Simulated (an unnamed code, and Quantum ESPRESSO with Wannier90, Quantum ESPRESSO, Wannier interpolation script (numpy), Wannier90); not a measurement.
**AgPd: Hall conductivities by two programs**

Aim: run one cell of AgPd through two programs and see how far the Hall conductivities agree.

Method: PBE, plane waves, spinors with spin–orbit coupling; Wannier interpolation on the unnamed code's states, and Quantum ESPRESSO with Wannier90.

Most raw output is cut from this account.

In doubt: a PseudoDojo file used here is known to give poor structures and forces (steps 5, 6, 7, 8, 9), which bears on pressures, cells, forces and phonons.

### Step 1. Starting point

The structure is hexagonal, space group P-6m2 (No. 187). Conventional cell: a = 2.814 Å, b = 2.814 Å, c = 4.679 Å, α = 90.00°, β = 90.00°, γ = 120.00°. Ag has 6 Ag at 2.81 Å and 6 Pd at 2.85 Å nearest. Pd has 6 Pd at 2.81 Å and 6 Ag at 2.85 Å nearest. Farther neighbours are not listed.

As a file:

```cif
data_structure
_symmetry_space_group_name_H-M 'P-6m2'
_symmetry_Int_Tables_number 187
_cell_length_a 2.8141
_cell_length_b 2.8141
_cell_length_c 4.6790
_cell_angle_alpha 90.000
_cell_angle_beta 90.000
_cell_angle_gamma 120.000
_cell_volume 32.09
loop_
_atom_site_label
_atom_site_type_symbol
_atom_site_symmetry_multiplicity
_atom_site_Wyckoff_symbol
_atom_site_fract_x
_atom_site_fract_y
_atom_site_fract_z
_atom_site_occupancy
Ag1 Ag 1 b 0.00000 0.00000 0.50000 1
Pd1 Pd 1 e 0.66667 0.33333 0.00000 1
```

The cell is taken from the Materials Project. The cell comes from a database of computed structures and need not be a phase that has been made.

### Step 2. The state with spin–orbit coupling, the unnamed code

Without spin–orbit coupling the spin Hall conductivity of a non-magnetic crystal vanishes, so the run uses two-component states. It also sets the energy scale for the windows of the Wannier step. A path through the zone is solved too, as a test for the model.

Contents of input.yaml:

```yaml
crystal:
  lattice:
    - [2.8140808407, 0.0, 0.0]
    - [-1.4070404204, 2.4370654964, 0.0]
    - [0.0, 0.0, 4.67899081]
  atoms:
    - { symbol: Ag, position: [0.0, 0.0, 0.5] }
    - { symbol: Pd, position: [0.66666667, 0.33333333, 0.0] }
kpoints:
  mp_grid: { grid: [9, 9, 5] }
  band_path:
    path:
      - [0.0, 0.0, 0.0]
      - [0.5, 0.0, 0.0]
      - [0.3333333333, 0.3333333333, 0.0]
      - [0.0, 0.0, 0.0]
      - [0.0, 0.0, 0.5]
      - [0.5, 0.0, 0.5]
    npoints: 15
scf:
  occupations: { method: fermi_dirac, width: 0.05 }
  n_extra_bands: 17
  max_iter: 120
hamiltonian:
  xc: pbe
magnetization:
  noncollinear: true
  spin_orbit: true
output:
  write_bands: true
  eigenvalues: true
checkpoint:
  write: ck
basis:
  ecutwfc: "450 eV"
```

The run is started by

```sh
$ dft run input.yaml --threads 2 --pin off --max-ram 6144MiB --backend cpu --events-out ev --progress --plain --runs-dir out
```

It took 20 s on 2 threads of Arm Neoverse V1, shared host; peak memory 0.47 GiB.

Read from the output:

- Fermi energy: 18.05 eV

The run, held to time reversal, converged; its Fermi energy lies at 18.05 eV on this program's zero.

### Step 3. Overlaps and projections

The dense sums are done on a tight-binding model made from this coarse mesh. The frozen window covers the Fermi energy, where the model has to be best; the outer window reaches high to give the trial orbitals states to project on.

Trial orbitals: Ag 5s, Ag 5p, Ag 4d, Pd 5s, Pd 5p and Pd 4d (36 spinor functions). The windows are counted from the Fermi energy of the run before: outer to 39.1 eV above it, frozen to 3.0 eV.

input.yaml, the sections that differ from step 2:

```yaml
kpoints:
  mp_grid: { grid: [9, 9, 5] }
checkpoint:
  read: ck
output:
  wannier:
    kmesh: [6, 6, 3]
    projections:
      - { species: Ag, l: s, shell: 5 }
      - { species: Ag, l: p, shell: 5 }
      - { species: Ag, l: d, shell: 4 }
      - { species: Pd, l: s, shell: 5 }
      - { species: Pd, l: p, shell: 5 }
      - { species: Pd, l: d, shell: 4 }
    seedname: w
    disentanglement: { window: [10.65, 57.16], frozen_window: [10.65, 21.05] }
# crystal, scf, hamiltonian, magnetization, basis: as in step 2
```

Wall time 46 s (2 threads); peak memory 0.93 GiB; 85 s of CPU time.

The run wrote the overlaps, projections and energies for the next step.

### Step 4. Berry-phase sums

Now the model is summed over the zone. Several meshes show the convergence; the finer ones use the symmetry of the state to skip equivalent points.

A script picks the subspace from the projections, lowers the spread by a short descent, and takes spin and orbital operators from the orthonormalised projections. Pairs of states closer than 0.02 eV are damped in the spin and orbital sums (the key broadening serves the optics alone). Meshes are rounded to multiples of the Wannier mesh, and the results are averaged over the point group, which imposes its zeros and equalities. The tops of the windows are set anew from the energies on the Wannier mesh. The key l_leaves_out drops the listed p shells from the orbital operator. 

Contents of berry.in:

```
seed = w
model = projections
fermi_energy = 18.05396
temperature = 300
threads = 2
electrons = 21
meshes = 24 24 12  48 48 24  72 72 36
reduce_mesh = true
outer_window = 10.65 56.41
frozen_window = 10.65 21.05
subspace_iterations = 15
spread_steps = 150
start = atomic
l_leaves_out = 2 5  # p shells of the metals
broadening = 0.1
plane = -0.0 -0.5 -0.5  0 1 0  0 0 1
plane_points = 61
node_window = 0.2
node_mesh = 14
bands_file = bands.tsv
path = 0 0 0  0.5 -0 0  0.33333333 0.33333333 0  0 0 0  0 0 0.5  0.5 -0 0.5
check_window = 1.5
```

The run is started by

```sh
$ python berry.py berry.in
```

It took 93 s on 2 threads; peak memory 0.53 GiB.

Counting electrons on the dense mesh moves the Fermi energy by -42 meV from the typed one; the mesh and smearing of the self-consistent run and the miss of the model all enter. All sums of the script use the moved value.

The model follows the run's bands within 1.5 eV of the Fermi energy to 8.7 meV r.m.s. and 56 meV at worst, inside the 50 and 400 meV that were set as limits.

On the meshes from coarse to fine the spin Hall component z:xy at 300 K reads 672, 835 and 906 (hbar/e) S/cm. The last step changes it by about 8 %.

T = 300 K, mesh [72, 72, 36]. The spin Hall conductivity by shift of the Fermi energy, zero at the neutral filling; values in (hbar/e) S/cm:

```tsv
shift of the Fermi energy (eV)	z:xy	x:yz	y:zx
-1.50	121	-108	831
-1.40	97.8	-108	1007
-1.35	43.4	-226	1063
-1.25	-157	-164	969
-1.20	-104	-33.2	834
-1.10	410	391	598
-1.00	695	930	592
-0.95	466	845	484
-0.85	27.6	828	392
-0.75	200	713	644
-0.70	396	717	634
-0.60	780	373	433
-0.55	741	352	455
-0.45	747	355	522
-0.35	718	368	529
-0.30	793	382	524
-0.20	910	463	534
-0.10	1074	499	600
-0.05	1063	560	605
0.00	906	501	588
0.05	718	517	561
0.10	574	483	517
0.20	338	375	339
0.30	250	326	289
0.35	213	324	258
0.45	162	301	208
0.55	184	260	182
0.60	159	260	159
0.70	176	203	136
0.75	201	156	126
0.85	150	222	90.9
0.95	213	81.4	91.1
1.00	198	124	80.2
1.10	166	148	63.2
1.20	214	26.7	68.7
1.25	174	82.1	55.7
1.35	172	38.6	59.5
1.40	192	-46	65.7
1.50	152	2	39.3
```

### Step 5. SCF on spinors, Quantum ESPRESSO

The second program starts from the same cell.

Contents of scf.in:

```
&control
  calculation = 'scf', prefix = 'w', outdir = './tmp', pseudo_dir = './pseudo'
/
&system
  ibrav = 0, nat = 2, ntyp = 2
  ecutwfc = 70
  occupations = 'smearing', smearing = 'fd', degauss = 0.003675
  nbnd = 55
  noncolin = .true., lspinorb = .true.
/
&electrons
  conv_thr = 1e-09, mixing_beta = 0.7, mixing_mode = 'plain', electron_maxstep = 100
/
CELL_PARAMETERS angstrom
 2.81408084 0.00000000 0.00000000
 -1.40704042 2.43706550 0.00000000
 0.00000000 0.00000000 4.67899081
ATOMIC_SPECIES
 Ag 1.0 Ag.upf
 Pd 1.0 Pd.upf
ATOMIC_POSITIONS crystal
 Ag 0.00000000 0.00000000 0.50000000
 Pd 0.66666667 0.33333333 0.00000000
K_POINTS automatic
 12 12 6 0 0 0
```

The run is started by

```sh
$ OMP_NUM_THREADS=1 mpirun -n 2 pw.x -nk 2 -in scf.in > scf.out
```

Read from the output:

- Fermi energy: 18.11 eV

The run, held to time reversal, converged; its Fermi energy lies at 18.11 eV on this program's zero.

### Step 6. Non-self-consistent run

This interface needs every point of a uniform mesh, without symmetry, and many empty states for the outer window.

Contents of nscf.in:

```
&control
  calculation = 'nscf', prefix = 'w', outdir = './tmp', pseudo_dir = './pseudo', verbosity = 'low'
/
&system
  ibrav = 0, nat = 2, ntyp = 2
  ecutwfc = 70
  occupations = 'smearing', smearing = 'fd', degauss = 0.003675
  nbnd = 90
  noncolin = .true., lspinorb = .true.
  nosym = .true., noinv = .true.
/
&electrons
  conv_thr = 1e-09, mixing_beta = 0.7, mixing_mode = 'plain', electron_maxstep = 100, diago_full_acc = .true.
/
CELL_PARAMETERS angstrom
 2.81408084 0.00000000 0.00000000
 -1.40704042 2.43706550 0.00000000
 0.00000000 0.00000000 4.67899081
ATOMIC_SPECIES
 Ag 1.0 Ag.upf
 Pd 1.0 Pd.upf
ATOMIC_POSITIONS crystal
 Ag 0.00000000 0.00000000 0.50000000
 Pd 0.66666667 0.33333333 0.00000000
K_POINTS crystal
108
 0.0000000000 0.0000000000 0.0000000000 0.00925926
 0.0000000000 0.0000000000 0.3333333333 0.00925926
 0.0000000000 0.0000000000 0.6666666667 0.00925926
 ... (the rest of the uniform mesh)
```

The run is started by

```sh
$ OMP_NUM_THREADS=1 mpirun -n 2 pw.x -nk 2 -in nscf.in > nscf.out
```

### Step 7. Overlaps, projections and spin matrices

Overlaps between neighbouring points give spreads and the position operator; the spin matrices serve the spin current.

Contents of pw2wan.in:

```
&inputpp
  outdir = './tmp', prefix = 'w', seedname = 'w'
  write_mmn = .true., write_amn = .true., write_spn = .true., spn_formatted = .true.
/
```

The run is started by

```sh
$ OMP_NUM_THREADS=1 mpirun -n 2 pw2wannier90.x -in pw2wan.in > pw2wannier90.out
```

### Step 8. Wannier90

The subspace is chosen for smoothness across the zone with the frozen states kept; with no localisation steps the functions are the projections of the trial orbitals on that subspace.

Contents of w.win:

```
num_wann = 36
num_bands = 74
exclude_bands = 1-16
dis_win_max = 58.73
dis_froz_max = 21.11
dis_num_iter = 100
dis_conv_tol = 1e-7
dis_mix_ratio = 0.8
num_iter = 0
conv_tol = 1e-6
conv_window = 4
num_print_cycles = 50
guiding_centres = true
spinors = true
spn_formatted = true
write_u_matrices = true
begin projections
f=0.000000,0.000000,0.500000:s;p;d
f=0.666667,0.333333,0.000000:s;p;d
end projections
begin unit_cell_cart
ang
 2.81408084 0.00000000 0.00000000
 -1.40704042 2.43706550 0.00000000
 0.00000000 0.00000000 4.67899081
end unit_cell_cart
begin atoms_frac
Ag 0.00000000 0.00000000 0.50000000
Pd 0.66666667 0.33333333 0.00000000
end atoms_frac
mp_grid = 6 6 3
begin kpoints
 0.0000000000 0.0000000000 0.0000000000
 0.0000000000 0.0000000000 0.3333333333
 0.0000000000 0.0000000000 0.6666666667
 ... (the rest of the uniform mesh)
end kpoints
```

The run is started by

```sh
$ OMP_NUM_THREADS=1 mpirun -n 2 wannier90.x w > wannier90.out
```

Numbers from this step:

```yaml
gauge_invariant_spread: 26.07 Å²
diagonal_spread: 0.01273 Å²
off_diagonal_spread: 19.44 Å²
total_spread: 45.52 Å²
```

Interpolated by postw90 (geninterp) along a path through the zone, the model misses the run's bands near the Fermi energy by 21 meV r.m.s. (125 meV at most).

### Step 9. Interpolation on dense meshes

The same sums are made on Wannier90's model.

A script takes Wannier90's subspace and gauge as they are, with no iterations of its own, and reads the exact spin matrices. Pairs of states closer than 0.02 eV are damped in the spin and orbital sums (the key broadening serves the optics alone). Meshes are rounded to multiples of the Wannier mesh, and the results are averaged over the point group, which imposes its zeros and equalities. The key l_leaves_out drops the listed p shells from the orbital operator. 

Contents of berry.in:

```
seed = w
model = wannier90
reduce_mesh = true
fermi_energy = 18.11032
temperature = 300
threads = 2
electrons = 21
meshes = 24 24 12  48 48 24  72 72 36
outer_window = 10.64 58.73
frozen_window = 10.64 21.11
l_leaves_out = 2 5  # p shells of the metals
broadening = 0.2
plane = -0.5 -0.0 -0.5  1 0 0  0 0 1
plane_points = 61
node_window = 0.2
node_mesh = 14
```

The run is started by

```sh
$ python berry.py berry.in
```

Wall time 63 s (2 threads); peak memory 0.49 GiB.

Counting electrons on the dense mesh moves the Fermi energy by -59 meV from the typed one; the mesh and smearing of the self-consistent run and the miss of the model all enter. All sums of the script use the moved value.

The model follows the run's bands within 1.5 eV of the Fermi energy to 21 meV r.m.s. and 125 meV at worst, inside the 50 and 400 meV that were set as limits.

On the meshes from coarse to fine the spin Hall component z:xy at 300 K reads 659, 808 and 885 (hbar/e) S/cm. The last step changes it by about 9 %.

### Step 10. The two chains compared

Potentials: PAW in the unnamed code, norm-conserving in Quantum ESPRESSO. Cutoffs 450 and 952.4 eV, self-consistent meshes 9×9×5 and 12×12×6, smearing 0.05 and 0.05 eV.

```tsv
quantity	unnamed code	Quantum ESPRESSO
spin Hall conductivity ((hbar/e) S/cm)	906	885
miss along the path near the Fermi energy, r.m.s. (eV)	0.008655	0.0209
```

The runs together, line z:xy. The spin Hall conductivity, z:xy by shift of the Fermi energy, zero at the neutral filling; values in (hbar/e) S/cm:

```tsv
shift of the Fermi energy (eV)	unnamed code	Quantum ESPRESSO
-1.50	121	104
-1.40	97.8	114
-1.35	43.4	73.3
-1.25	-157	-119
-1.20	-104	-70.9
-1.10	410	449
-1.00	695	760
-0.95	466	542
-0.85	27.6	66.9
-0.75	200	224
-0.70	396	395
-0.60	780	764
-0.55	741	726
-0.45	747	729
-0.35	718	713
-0.30	793	791
-0.20	910	920
-0.10	1074	1072
-0.05	1063	1037
0.00	906	885
0.05	718	699
0.10	574	540
0.20	338	333
0.30	250	244
0.35	213	208
0.45	162	150
0.55	184	172
0.60	159	149
0.70	176	161
0.75	201	195
0.85	150	131
0.95	213	209
1.00	198	199
1.10	166	148
1.20	214	207
1.25	174	168
1.35	172	150
1.40	192	172
1.50	152	143
```

### Step 11. A check by hand

The volume an atom is 16.04 Å³, and its cube root, d = 2.52 Å, serves as a length scale. One conductance quantum over that length gives (e²/h)/d = 3.874×10⁻⁵ S / 2.52×10⁻⁸ cm = 1537 S/cm. The computed 885 (ħ/e) × S/cm is 0.58 of that. For a sample with a resistivity of 50 μΩ cm (σ = 2×10⁴ S/cm, a value assumed for the example) the spin Hall angle, θ = (2e/ħ) σ_s/σ, would be 2 × 885/20000 = 8.8 %; authors who leave out the factor 2 quote half of that.

### Step 12. Summary of results

| Item | Value |
| --- | --- |
| spin Hall conductivity, the unnamed code | 906 (hbar/e) S/cm |
| spin Hall conductivity, Quantum ESPRESSO | 885 (hbar/e) S/cm |

In words: The spin Hall conductivities, 906 and 885, differ by 2.3 % of the larger, which lies inside the last mesh step of the sums (77), so no difference between the programs is shown. Along the transition series the intrinsic spin Hall conductivity tends to be negative up to about seven s and d electrons an atom and positive beyond, following the sign of L·S. This crystal has 10, and its sign follows the trend. Over the scan the two curves (z:xy) lie furthest apart at a shift of -0.95 eV (466 against 542), which is 7.0 % of the larger curve's peak. Both models are summed by one script on like meshes, so this tests the states and the Wannier functions, not the sum. The spin operators differ too: projected for the unnamed code, exact for Quantum ESPRESSO. Only the intrinsic part is computed; wherever there are carriers, scattering adds side-jump and skew parts of either sign. The cell comes from a database of computed structures and need not be a phase that has been made.

[Logs and program files are shortened in this print: banners, set-up blocks, solver, clock and traceback lines can be left out without a mark of their own.]

[Logs are printed without paths, hosts, clocks, repeated set-up lines and the standing remarks that a program may print on its own settings, such as how far it seeks lower states.]

[Hosts, paths, dates, database ids (printed as entryN), source tags and the programs' standing remarks are cut or masked in the printed files.]

[Where a cell is said to come from a database of computed structures, the database is the Materials Project.]

[Lattice constants of own cells that a recipe calls measured were typed without a cited source.]

[This study's Quantum ESPRESSO runs used version 7.5.]
